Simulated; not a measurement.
## From LDA to G0W0: SnS2 (P6_3mc)

Wanted: the gap of SnS2 (P6_3mc) with a many-body correction, and the time that it takes.

Method: LDA, then G0W0 on it, plane waves, PAW.

### 1. The structure

Symmetry: P6_3mc, No. 186, hexagonal system. The conventional cell has a = 3.676 Å, b = 3.676 Å, c = 12.339 Å, α = 90.00°, β = 90.00°, γ = 120.00°. Nearest to Sn lie 6 S at 2.58 Å. Nearest to S lie 3 Sn at 2.58 Å. Nearest to S lie 3 Sn at 2.58 Å. Farther neighbours and most contacts between anions are not listed.

The cell and positions are those that the Materials Project relaxed with its own functionals (PBE, PBE+U or r2SCAN), kept fixed. This is not the form that SnS2 usually takes at ambient conditions.

The logs state that the PAW files were generated under PBE.

### 2. The LDA band structure

Levels along a band path and on the mesh show where this functional puts the band edges.

This step: DFT, LDA, plane waves, PAW; PAW set soft_1.

File input.yaml:

```yaml
crystal:
  lattice:
    - [3.6758468805, 0.0, 0.0]
    - [-1.8379234402, 3.1833767789, 0.0]
    - [0.0, 0.0, 12.33894862]
  atoms:
    - { symbol: Sn, position: [0.33333333, 0.66666667, 0.62501007] }
    - { symbol: Sn, position: [0.66666667, 0.33333333, 0.12501007] }
    - { symbol: S, position: [0.66666667, 0.33333333, 0.74340412] }
    - { symbol: S, position: [0.33333333, 0.66666667, 0.24340412] }
    - { symbol: S, position: [0.0, 0.0, 0.00658781] }
    - { symbol: S, position: [0.0, 0.0, 0.50658781] }
kpoints:
  mp_grid: { grid: [12, 12, 2] }
  band_path:
    path:
      - [[0.0, 0.0, 0.0], [0.5, 0.0, 0.0], [0.33333333, 0.33333333, 0.0], [0.0, 0.0, 0.0], [0.0, 0.0, 0.5], [0.5, 0.0, 0.5], [0.33333333, 0.33333333, 0.5], [0.0, 0.0, 0.5]]
      - [[0.5, 0.0, 0.5], [0.5, 0.0, 0.0]]
      - [[0.33333333, 0.33333333, 0.5], [0.33333333, 0.33333333, 0.0]]
    npoints: 10
hamiltonian:
  xc: lda
  pseudopotentials: { kind: paw, paw: { folder: soft_1 }, xc_functional: pbe }
scf:
  occupations: { method: fermi_dirac, width: 0.02 }
  n_extra_bands: 6
output:
  eigenvalues: true
  write_density: true
  write_potential: true
  elf: true
  volumetric_format: npy
```

Launch:

```sh
dft run input.yaml --threads 4 --pin off --max-ram 138240MiB --backend cuda --events-out ev --progress --plain --runs-dir out --devices 1 --max-vram 26GiB
```

Numbers of over 12 decimals in the logs are rounded to 6 here.

Output:

```text
scf.n_extra_bands = 6 over 26 filled bands (N_el = 52.0): the run solves 32 bands
GPUs: using 1 of 1 available (devices: 1).
Engine: dft, x86_64-unknown-linux-gnu
Pseudopotentials: kind: paw
Pseudopotential: Sn, paw, valence charge 14, recommended cutoff 420 eV (normal), soft_1/Sn.paw
Pseudopotential: S, paw, valence charge 6, recommended cutoff 420 eV (normal), soft_1/S.paw
Functional definition: SPW92
  exchange = slater_x
  correlation = pw_c
device memory: the entry about to start is reckoned to put 3.1 GiB on a device that reports 46.6 GiB free (of which the cap on the GPU budget leaves the run 26.0 GiB)
GPU FFT provider: cuFFT
GPU libraries: cuBLAS 13.8.2, cuFFT 12.4.0, cuSOLVER 12.3.4
Crystal: 6 atoms, lattice volume = 144.386 Å³
Basis set: ecut = 420 eV, 2837 PW (Γ)
Bands: 32, of which v1, the nominal top of the filled ones, is band 26 counted from 1 (25 counted from 0)
Symmetry: 12 space group operations
Space group: P63mc (ITA 186), of the structure as read, at distance tolerance 5.2e-5 Å
k-points: 38 of 288
Non-local potential: Sn, projectors of the file, l = 0: 2, l = 1: 2, l = 2: 2, l = 3: 1
Non-local potential: S, projectors of the file, l = 0: 2, l = 1: 2, l = 2: 1
PAW form: soft (Blöchl's): semilocal exchange-correlation on the pseudo side does not see the compensation charge
PAW frozen core: Sn, regenerated for the run's functional, and the local potential with it (the file was generated under x = pbe(κ = 0.804, μ = 0.219515), c = pbe(β = 0.066725))
PAW frozen core: S, regenerated for the run's functional, and the local potential with it (the file was generated under x = pbe(κ = 0.804, μ = 0.219515), c = pbe(β = 0.066725))
PAW one-centre angular grid: Sn, 590 points (default); XC on 64 Gauss nodes
PAW one-centre angular grid: S, 110 points (default); XC on 64 Gauss nodes
Initial density: superposition of atomic densities (chi_scale 0.1, normalization cell, long waves kept (reshape's long-wave potential 0.10 eV rms))
Initial wavefunctions: pseudopotential atomic-orbital guess
GPU buffer pool allocated for 56250 grid points (all kernels)
GPU transforms: local potential and band sums: pruned to the plane-wave sphere, on 25×25×90
Functional: x = slater, c = lda
SCF iter   1: F=—  HF=-15240.146940 eV  |F-HF|=—  |Δ(HF+E_count)|=         —  Δρ=2.88e-2  dr2=1.63e0  ethr=3.10e-3  ⟨swp⟩=8.6  Hψ=6398  notcnv=0
preconditioner: auto → Resta (q_TF=auto, 2.301 Å⁻¹)  ε∞=3.1  [insulator: Δε(μ)=1.400 eV  Ē_g=15.509 eV  σ=0.020 eV  W_gap=1.00  n_scr=38 (ndim 8)  ℏωp=22.3 eV  f_vac=0.025  D(μ)=0.00/eV (n_scr^D=0)  ε∞_Penn≈3.1]
SCF iter   2: F=—  HF=-15239.708858 eV  |F-HF|=—  |Δ(HF+E_count)|=   4.38e-1  Δρ=1.46e-2  dr2=3.23e-1  ethr=3.10e-3  ⟨swp⟩=2.6  Hψ=1731  notcnv=0  defer=76
SCF iter   3: F=—  HF=-15239.636729 eV  |F-HF|=—  |Δ(HF+E_count)|=   7.21e-2  Δρ=3.03e-3  dr2=1.25e-2  ethr=6.21e-4  ⟨swp⟩=3.0  Hψ=1873  notcnv=0  defer=76
SCF iter   4: F=—  HF=-15239.636073 eV  |F-HF|=—  |Δ(HF+E_count)|=   6.56e-4  Δρ=1.10e-3  dr2=3.14e-3  ethr=2.41e-5  ⟨swp⟩=3.3  Hψ=2678  notcnv=0  defer=76
SCF iter   5: F=—  HF=-15239.634855 eV  |F-HF|=—  |Δ(HF+E_count)|=   1.22e-3  Δρ=3.83e-4  dr2=5.00e-4  ethr=6.03e-6  ⟨swp⟩=2.3  Hψ=2131  notcnv=0  defer=76
SCF iter   6: F=—  HF=-15239.634788 eV  |F-HF|=—  |Δ(HF+E_count)|=   6.70e-5  Δρ=2.45e-4  dr2=2.09e-4  ethr=9.62e-7  ⟨swp⟩=3.2  Hψ=2138  notcnv=0  defer=76
SCF iter   7: F=—  HF=-15239.634760 eV  |F-HF|=—  |Δ(HF+E_count)|=   2.77e-5  Δρ=1.26e-4  dr2=5.03e-5  ethr=4.03e-7  ⟨swp⟩=2.1  Hψ=1384  notcnv=0  defer=76
SCF iter   8: F=—  HF=-15239.634790 eV  |F-HF|=—  |Δ(HF+E_count)|=   2.92e-5  Δρ=2.09e-5  dr2=1.35e-6  ethr=9.68e-8  ⟨swp⟩=2.0  Hψ=1651  notcnv=0  defer=76
SCF iter   9: F=-15239.634789 eV  HF=-15239.634789 eV  |F-HF|=4.01e-8  |Δ(HF+E_count)|=   3.27e-7  Δρ=3.20e-6  dr2=5.04e-8  ethr=1.92e-10  ⟨swp⟩=10.3  Hψ=5115  notcnv=0
SCF 1 converged in 9 iterations: F = -15239.634789 eV  dr2 = 5.04e-8
  greatest PAW one-centre occupation: 0.994 electrons in one spin orbital (limit 2), on the Sn atom at site 1 (counted from 0), in its partial waves of l = 2
device memory: the entry about to start is reckoned to put 4.7 GiB on a device that reports 46.8 GiB free (of which the cap on the GPU budget leaves the run 26.0 GiB)
NSCF: frozen V_eff on 93 k-points, pencils in batches of 32, up to order 144
SCF converged after 9 iterations
Free energy (F): -15239.634789 eV
Harris-Foulkes:  -15239.634789 eV  (|F-HF|=4.01e-8)
Internal energy: -15239.634789 eV  (E = F + TS)
E sigma→0 (E₀):  -15239.634789 eV
Fermi energy:    6.033849 eV
--- Per-component energies (eV) ---
  E_band       = -286.979615
  E_kinetic    = 760.898124
  E_local      = -3855.833756  (includes V_loc(G=0)·N_el)
  E_nonlocal   = 442.182668
  E_hartree    = 1777.530163
  E_xc         = -600.120484
  E_vxc        = -490.996348  (∫ρ·V_xc dr)
  E_paw        = -10762.741368  (= ΣΔE_a)
  E_vpaw       = -698.301045  (= ΣTr[D̂ρ^β])
  E_aug_tail   = 0.000556  (compensation charges beyond the density's cutoff)
  E_ewald      = -3003.013266
  E_core_change = 1.462573  (= ΣΔE_core)
  E_smearing   = -0.000000  (= −TS)
  E_closure    = 0.000000  (closes the sum)
  Σ components = -15239.634789   (vs F -15239.634789, Δ=0.00e0)
--- Band table (eV; the first three rows and the last of 38) ---
  k-point 0: bands = [... 22 lower, 5.1869, 5.2620, 5.2620, 5.3460, 7.1614, 8.1812, 8.9061, 8.9873, ... 2 higher]
  k-point 1: bands = [... 22 lower, 5.2272, 5.2272, 5.2272, 5.2272, 7.7694, 7.7694, 8.9459, 8.9459, ... 2 higher]
  k-point 2: bands = [... 22 lower, 4.9476, 5.2549, 5.3450, 5.3504, 7.6276, 8.3052, 9.3246, 9.3955, ... 2 higher]
  k-point 37: bands = [... 22 lower, 4.7209, 4.7209, 4.7226, 4.7226, 7.9292, 7.9292, 11.4093, 11.4093, ... 2 higher]
```

It took 4.4 s on 1 × NVIDIA H100 80GB HBM3 (shared by 3 runs) with 4 threads of AMD EPYC 7R13 (Zen 3), shared host; peak memory 0.96 GiB.

Reading the cycles: dr2 is the Hartree energy of the density residual (eV), the measure of convergence; HF is the Harris–Foulkes estimate of the energy, which meets the free energy F at convergence.

Numbers from this step:

```yaml
filled_bands: 26
gap: 1.214 eV
valence_top_at: k = (0.133, 0.133, 0.000)
conduction_bottom_at: M
least_direct_gap: 1.438 eV
```

Over mesh and path the gap is 1.214 eV, from k = (0.133, 0.133, 0.000) to k = (0.500, 0.000, 0.000). The least direct gap found is 1.438 eV, at k = (0.500, 0.000, 0.000). On the 12×12×2 mesh alone the same run gives 1.229 eV, so that mesh misses an edge of LDA: 1.229 − 1.214 = +0.015 eV.

The electronic bands at the labelled points (eV, zero at the top of the highest nominally filled band):

| point | band 23 | band 24 | band 25 | band 26 | band 27 | band 28 | band 29 | band 30 |
| --- | --- | --- | --- | --- | --- | --- | --- | --- |
| Γ | -0.23 | -0.15 | -0.15 | -0.07 | 1.75 | 2.77 | 3.49 | 3.57 |
| halfway | -1.12 | -0.22 | -0.10 | -0.06 | 2.27 | 2.51 | 4.47 | 4.98 |
| M | -0.73 | -0.43 | -0.31 | -0.22 | 1.21 | 1.52 | 4.39 | 4.67 |
| halfway | -0.95 | -0.84 | -0.42 | -0.36 | 2.10 | 2.26 | 5.39 | 5.61 |
| K | -1.05 | -0.73 | -0.73 | -0.33 | 2.59 | 2.59 | 5.45 | 5.87 |
| halfway | -1.00 | -0.71 | -0.67 | -0.02 | 2.61 | 2.82 | 5.26 | 5.44 |
| Γ | -0.23 | -0.15 | -0.15 | -0.07 | 1.75 | 2.77 | 3.49 | 3.57 |
| halfway | -0.21 | -0.21 | -0.16 | -0.16 | 1.97 | 2.66 | 3.51 | 3.56 |
| A | -0.19 | -0.19 | -0.19 | -0.19 | 2.36 | 2.36 | 3.53 | 3.53 |
| halfway | -0.49 | -0.49 | -0.14 | -0.14 | 2.39 | 2.39 | 4.73 | 4.73 |
| L | -0.61 | -0.61 | -0.33 | -0.33 | 1.44 | 1.44 | 4.48 | 4.48 |
| halfway | -0.86 | -0.86 | -0.46 | -0.46 | 2.20 | 2.20 | 5.50 | 5.50 |
| H | -0.69 | -0.69 | -0.69 | -0.69 | 2.52 | 2.52 | 6.00 | 6.00 |
| halfway | -1.00 | -1.00 | -0.20 | -0.20 | 2.72 | 2.72 | 5.25 | 5.25 |
| A | -0.19 | -0.19 | -0.19 | -0.19 | 2.36 | 2.36 | 3.53 | 3.53 |
| jump to L | -0.61 | -0.61 | -0.33 | -0.33 | 1.44 | 1.44 | 4.48 | 4.48 |
| halfway | -0.72 | -0.41 | -0.40 | -0.25 | 1.29 | 1.51 | 4.41 | 4.60 |
| M | -0.73 | -0.43 | -0.31 | -0.22 | 1.21 | 1.52 | 4.39 | 4.67 |
| jump to H | -0.69 | -0.69 | -0.69 | -0.69 | 2.52 | 2.52 | 6.00 | 6.00 |
| halfway | -0.94 | -0.71 | -0.71 | -0.44 | 2.55 | 2.55 | 5.63 | 5.93 |
| K | -1.05 | -0.73 | -0.73 | -0.33 | 2.59 | 2.59 | 5.45 | 5.87 |

ELF in the ac plane at fractional y = 0.333, with atoms of Sn and S within 0.2 Å of it. It is the smooth field of the valence electrons, not physical close to the nuclei.

Ten even steps from '_' (0.00) to '@' (0.91), each cell a mean:
```
**##%%%%##++::..______..::==
==++****==::..____________::
__......________........____
..________::==**%%%%%%##++--
==..____--**@@@@@@@@@@@@@@%%
**::__..==##@@%%==::--##@@%%
++--..::==##@@%%==..::**@@%%
--::::::--++##%%%%%%%%%%##**
::::::::::::--====++====--::
----------::....______....::
++**##****==::..________..--
##%%%%%%##++--..________::==
**##%%%%##++::..________::==
==++++++==--..__________..::
____________________________
....::::....________________
++**##**++==::__________..--
####%%%%##++--::..____..::==
**########++==::::::::::--++
==========----::......::::--
::::....::::::..________::::
--::::::::::::..______..::::
++******++==--::::::::::--==
##########**==::......::--++
```
Columns run along a (3.7 Å), rows up along c (12.3 Å). Atoms in or near the plane, at fractional coordinates: Sn at (0.67, 0.13), S at (0.67, 0.74).

Electrostatic potential energy in the ac plane at fractional y = 0.333, with atoms of Sn and S within 0.2 Å of it. With pseudopotentials it is smooth inside the atoms' cores, unlike the true potential.

Ten even steps from '_' (-26 eV) to '@' (12 eV), each cell a mean:
```
@@%%%%%%@@@@@@@@@@@@@@@@@@@@
@@@@@@@@@@@@@@@@@@@@@@@@@@@@
@@@@@@@@@@@@@@@@@@@@@@@@@@@@
@@@@@@@@@@@@@@@@@@@@@@@@@@@@
@@@@@@@@@@@@%%**==----++##@@
@@@@@@@@@@%%++..________--##
%%%%%%%%%%%%++..________--##
%%########%%##**==----++##%%
##**++****##%%%%%%%%%%%%%%%%
##******##%%%%@@@@@@@@@@%%%%
%%######%%%%@@@@@@@@@@@@@@%%
%%%%####%%%%@@@@@@@@@@@@@@@@
@@%%%%%%%%@@@@@@@@@@@@@@@@@@
@@@@@@@@@@@@@@@@@@@@@@@@@@@@
@@@@@@@@@@@@@@@@@@@@@@@@@@@@
@@@@@@@@@@@@@@@@@@@@@@@@@@@@
@@@@@@@@@@@@@@@@@@@@@@@@@@@@
%%%%%%%%%%@@@@@@@@@@@@@@@@@@
%%%%%%%%%%%%%%####****##%%%%
%%%%%%%%%%##++::..::....==**
##%%@@%%%%**..::##@@@@==..==
##%%%%%%%%**::..++##**::..++
%%%%%%%%%%%%**==--::::==**##
%%%%##%%%%%%%%%%%%%%%%%%%%%%
```
Columns run along a (3.7 Å; values clipped at the 3rd and 97th percentile), rows up along c (12.3 Å). Atoms in or near the plane, at fractional coordinates: Sn at (0.67, 0.13), S at (0.67, 0.74).

[end of part 1 of 3]

[Paths, hosts, dates, memory and timing lines, banners, echoed tables and standing remarks are left out of the program output.]

[Logs are printed without paths, hosts, clocks, repeated set-up lines and the standing remarks that a program may print on its own settings, such as how far it seeks lower states.]

[Runs of the session that timed out or met a known fault of the program may be left out.]

[Cells called generated may have been cut or substituted from an entry of the Crystallography Open Database or the Materials Project.]

[Hosts, paths, dates, database ids (printed as entryN), source tags and the programs' standing remarks are cut or masked in the printed files.]

[Where an RPA ε∞ is given, it is that of the G0W0 mesh and is not shown converged in it. Names of k-points follow the symmetry that the program found, which can be lower than the space group named. Band edges on a path are those of the sampled points; other points can move an edge, and change direct to indirect where valleys lie close.]

[Hybrid gaps are those of their k-mesh and are not shown converged in it.]
